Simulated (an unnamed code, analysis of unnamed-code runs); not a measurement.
# K2Se(111): segregation of V_Se, part 3 of 3

Question: does neutral V_Se prefer the (111) surface of K2Se or the inside, and by how much? The same defect is put at one site in each of several layers from the top towards the middle of one slab. Model: a cell of 36 host atoms with 1 Se taken out.

unnamed code; plane-wave PAW DFT, PBE; a slab with vacuum, neutral defects.

So far. Step 2 (The clean slab): On a dense mesh the slab's energy differs by under 1 meV an atom, so the sampling is kept; the layers are compared at one sampling, where most of this error should cancel, which was not tested. Step 3 (Does the supercell reconstruct?): Atoms end at most 0.01 Å from the small cell's positions, so the small cell's structure is at least a local minimum.

### 5. Energies and states

Level of this step: plane-wave PAW DFT, PBE, periodic cell with vacuum; single point of a neutral defect in a slab on the structure relaxed with PBE (unnamed code).

Single points on the relaxed structures give the energies, all at one sampling, and show where the defect's states lie.

The input, layer1_M0.point.pbe/input.yaml:

```yaml
crystal:
  lattice:
    - [10.849722, 0.0, 0.0]
    - [-5.42486, 9.396134, 0.0]
    - [0.0, 0.0, 24.0]
  atoms:
    - { symbol: K, position: [0.16572544, 0.33328401, 0.4505994] }
    - { symbol: K, position: [0.32967886, 0.15793812, 0.6396474] }
[... 3 atom lines left out ...]
    - { symbol: K, position: [0.15237465, 0.32668355, 0.74139131] }
[... 4 atom lines left out ...]
    - { symbol: K, position: [0.32965826, 0.67268248, 0.63966652] }
[... 12 atom lines left out ...]
    - { symbol: K, position: [0.67559418, 0.32670057, 0.74152261] }
[... 4 atom lines left out ...]
    - { symbol: K, position: [0.84414791, 0.67246531, 0.63962746] }
[... 3 atom lines left out ...]
    - { symbol: K, position: [0.67554846, 0.84972097, 0.74143615] }
[... 1 atom line left out ...]
    - { symbol: Se, position: [0.8345031, 0.66773265, 0.49930021] }
basis:
  ecutwfc: 420
  xc_grid: 2
hamiltonian:
  xc: pbe
kpoints:
  mp_grid: { grid: [2, 2, 1] }
scf:
  occupations: { method: fermi_dirac, width: 0.01 }
  max_iter: 80
output:
  forces: true
  eigenvalues: true
  eigenstates: { localisation: true }
  populations: true
  write_density: true
  write_potential: true
  volumetric_format: npy
checkpoint:
  write: "../layer1_M0.point.pbe.run"
  compress: false
  write_wavefunctions: false
  write_every: 100000
```

On the command line:

```
dft run input.yaml --threads 4 --pin off --max-ram 18841MiB --backend cpu --events-out ev --progress --plain --runs-dir out
```

Numbers of over 12 decimals in the logs are rounded to 6 here.

The program printed:

```text
[...]
Crystal: 35 atoms, lattice volume = 2446.691 Å³
Basis set: ecut = 420 eV, 47721 PW (Γ), exchange–correlation on 150×150×324 points (8 copies of the dense FFT grid, shifted against one another)
Bands: 236, of which v1, the nominal top of the filled ones, is band 196 counted from 1 (195 counted from 0)
Symmetry: 1 space group operations
[...]
k-points: 4
[...]
SCF iter   1: F=—  HF=-97101.125492 eV  |F-HF|=—  |Δ(HF+E_count)|=         —  Δρ=1.24e-3  dr2=5.29e-1  ethr=1.77e-3  ⟨swp⟩=6.2  Hψ=3857  notcnv=0  defer=73
[...]
SCF iter   9: F=-97100.985287 eV  HF=-97100.985287 eV  |F-HF|=7.48e-9  |Δ(HF+E_count)|=   1.25e-7  Δρ=4.46e-7  dr2=1.19e-8  ethr=2.55e-11  ⟨swp⟩=26.8  Hψ=8203  notcnv=0
SCF 1 converged in 9 iterations: F = -97100.985287 eV  dr2 = 1.19e-8
[...]
WARN: The output density's exchange-correlation potential varies sharply where the density is thin. Do not read a vacuum level from v_tot or v_xc, or from such a field of the output density. [...]
SCF converged after 9 iterations
Free energy (F): -97100.985287 eV
[...]
Internal energy: -97100.985287 eV  (E = F + TS)
E sigma→0 (E₀):  -97100.985287 eV
Fermi energy:    1.924081 eV
[...]
--- Forces (eV/Å), atoms counted from 1 ---
  atom   1  K     -0.00042988     0.00062261    -0.00044435
  atom   2  K     -0.00039104    -0.00201901     0.00032095
  [... 3 atoms left out ...]
  atom   6  K      0.00031606    -0.00080988     0.00690810
  atom   7  Se     0.00510832    -0.00301928    -0.00120008
  [... 3 atoms left out ...]
  atom  11  K     -0.00207633     0.00065230     0.00038335
  [... 4 atoms left out ...]
  atom  16  Se    -0.00057179     0.00646080    -0.00308906
  [... 7 atoms left out ...]
  atom  24  K      0.00064692    -0.00042845     0.00574735
  atom  25  Se    -0.00572604    -0.00326696    -0.00323839
  [... 3 atoms left out ...]
  atom  29  K      0.00223554     0.00187750     0.00083836
  [... 2 atoms left out ...]
  atom  32  K     -0.00013078     0.00067989     0.00104687
  atom  33  K      0.00023326     0.00123176     0.00622959
  [... 2 atoms left out ...]
  max |Σ_I F_I| component: 4.79e-5 eV/Å
--- Band table (eV) ---
[...]
[... further k-points left out ...]
--- Löwdin populations: 35 sites ---
  site symbol       q [e]
     0      K      8.3219
     1      K      8.4092
  [... 3 atoms left out ...]
     5      K      8.5130
     6     Se     17.2705
  [... 3 atoms left out ...]
    10      K      8.4091
  [... 4 atoms left out ...]
    15     Se     17.2705
  [... 7 atoms left out ...]
    23      K      8.5131
    24     Se     17.2705
  [... 3 atoms left out ...]
    28      K      8.4093
  [... 2 atoms left out ...]
    31      K      8.4056
    32      K      8.5132
  [... 2 atoms left out ...]
  spilling = 0.004624 (of n_electrons = 392.000000)
```

Wall time 89 s (4 threads of Arm Neoverse V1, shared host); peak memory 9.1 GiB; 5.8 min of CPU time.

In the SCF lines HF is the Harris–Foulkes energy and dr2 the Hartree energy of the density residual, in eV; the loop may stop once dr2 is under the threshold and the program's other checks hold. Hψ counts applications of the Hamiltonian.

States next to the filling edge at the first k-point, on the run's own zero (eigenstates.tsv). The participation number counts the atoms that a state is spread over, of 35; bands count from 0.

```
spin  band  energy (eV)  occupation  participation  largest share on  share
both   190       -0.078        2.00            4.4              Se26   0.29
both   191       -0.077        2.00            4.4              Se17   0.31
both   192       -0.077        2.00            4.5              Se26   0.31
both   193       -0.072        2.00            5.9               Se8   0.31
both   194       -0.071        2.00            5.9              Se26   0.33
both   195        1.342        2.00            9.9                K6   0.15
both   196        2.092        0.00           13.2                K3   0.13
both   197        2.455        0.00           10.5               K24   0.15
both   198        2.877        0.00           22.9                K6   0.08
both   199        3.197        0.00           19.5               K24   0.11
both   200        3.198        0.00           19.5               K11   0.09
```

Under PBE, periodic cell with vacuum at the first k-point of a 2×2×1 Γ-centred mesh, the highest filled state is spread over 10 of 35 atoms, and the lowest empty one, 0.75 eV above it, is spread over 13 of 35 atoms.

Löwdin populations of the atoms near the centre, and their excess over far atoms of the same element, which can also hold differences between inequivalent host sites (the log counts sites from 0):

```
atom  distance from the centre (Å)  electrons  excess
 K11                          3.43      8.409   0.105
 K29                          3.43      8.409   0.105
  K2                          3.43      8.409   0.105
 K33                          3.51      8.513   0.209
  K6                          3.52      8.513   0.209
 K24                          3.52      8.513   0.209
 K32                          3.55      8.406   0.101
Se25                          5.42     17.270   0.017
```

Electrostatic potential energy in the ca plane at fractional y = 0.501, through the centre, with atoms of K and Se within 0.45 Å of it. With pseudopotentials it is smooth inside the atoms' cores, unlike the true potential.

Ten even steps from '0' (-17 eV) to '9' (5 eV), each cell a mean:
```
89999999988500002789821430699999999999999999
99999999998742125899972115899999999999999999
99999999999887778899998889999999999999999999
99999999999999888899999999999999999999999999
99988889999999999988889999888899999999999999
99888888999999999988888888888889999999999999
99888888999999999988888888888899999999999999
99998899999999999988889999999999999999999999
99999999999988888889999999999999999999999999
99999999998764467889999999999999999999999999
89999999987500015789999999999999999999999999
89999999887200003789999999999999999999999999
89999999987300004789999999999999999999999999
99999999988631136889999999999999999999999999
99999999999877778889999999999999999999999999
99999999999999888888999999999999999999999999
99988889999999999988888998888999999999999999
99888888999999999988888888888889999999999999
99888888999999999988888998888889999999999999
99998899999999999999999999999999999999999999
99999999999988888899999999999999999999999999
99999999998875457899986457999999999999999999
89999999988620003799840112799999999999999999
89999999988500001689713541499999999999999999
```
Columns run along c (16.0 Å, from fractional 0.33 to 1.00 of the cell; values clipped at the 3rd and 97th percentile), rows up along a (10.8 Å). Atoms in or near the plane, at fractional coordinates: K at (0.55, 0.00), Se at (0.69, 0.00), K at (0.54, 0.50).

Valence density in the ca plane at fractional y = 0.501, through the centre, with atoms of K and Se within 0.45 Å of it. It is the smooth field of the valence electrons, not physical close to the nuclei.

Ten steps, logarithmic in the rise over the least value, from '0' (0 e/Å³) to '9' (28 e/Å³), each cell a mean:
```
00000000000135553100126874200000000000000000
00000000000013321000112332100000000000000000
00000000000000000000001111000000000000000000
00000000000000000000000000000000000000000000
00000000000000000000000000000000000000000000
00000000000000000000000000000000000000000000
00000000000000000000000000000000000000000000
00000000000000000000000000000000000000000000
00000000000000000000000000000000000000000000
00000000000011110000000000000000000000000000
00000000000134431000000000000000000000000000
00000000000255542000000000000000000000000000
00000000000245542000000000000000000000000000
00000000000123320000000000000000000000000000
00000000000000000000000000000000000000000000
00000000000000000000000000000000000000000000
00000000000000000000000000000000000000000000
00000000000000000000000000000000000000000000
00000000000000000000000000000000000000000000
00000000000000000000000000000000000000000000
00000000000000000000000000000000000000000000
00000000000011210000012221100000000000000000
00000000000134442000124653100000000000000000
00000000000145553100137985210000000000000000
```
Columns run along c (16.0 Å, from fractional 0.33 to 1.00 of the cell), rows up along a (10.8 Å). Atoms in or near the plane, at fractional coordinates: K at (0.55, 0.00), Se at (0.69, 0.00), K at (0.54, 0.50).

Against the clean slab and Se (trigonal (grey) selenium):

```
layer  depth (Å)  total moment (μB)  formation energy (eV)  against the deepest layer (eV)
    1       1.09                  0                   3.63                           -0.25
    1       1.09                  2                   4.01                            0.13
    2       5.62                  0                   3.88                            0.00
    2       5.62                  2                   4.37                            0.49
```

### 6. Summary of results

| Property | Result |
| --- | --- |
| highest less deepest of the layers obtained (PBE) | -0.25 eV |
| layer of the lowest energy (PBE) | 1 |

**Reading.** Under PBE V_Se is 0.25 eV lower in layer 1 than in layer 2, 5.6 Å down, so it segregates to the surface. At 600 K the Boltzmann factor between the best layer and the deepest is about 116 a site, entropy of vibration left out. The clean slab's gap at this sampling is 1.98 eV. Limits: neutral states alone; one site a layer, which need not be the same crystallographic site in every layer, at most four layers; one defect on one side of the slab, 10.8 Å from its images and with no dipole correction; the deepest layer of so thin a slab is not yet bulk, and the thickness was not varied; the in-plane lattice is the database's, not relaxed here; no adsorbates, no temperature.

[Logs are printed without paths, hosts, clocks, repeated set-up lines and the standing remarks that a program may print on its own settings, such as how far it seeks lower states.]

[Hosts, paths, dates, database ids (printed as entryN), source tags and the programs' standing remarks are cut or masked in the printed files.]

[Maps of the electrostatic potential energy from the unnamed code leave out the sawtooth potential of an applied field or a dipole correction, so their vacuum need not be flat.]
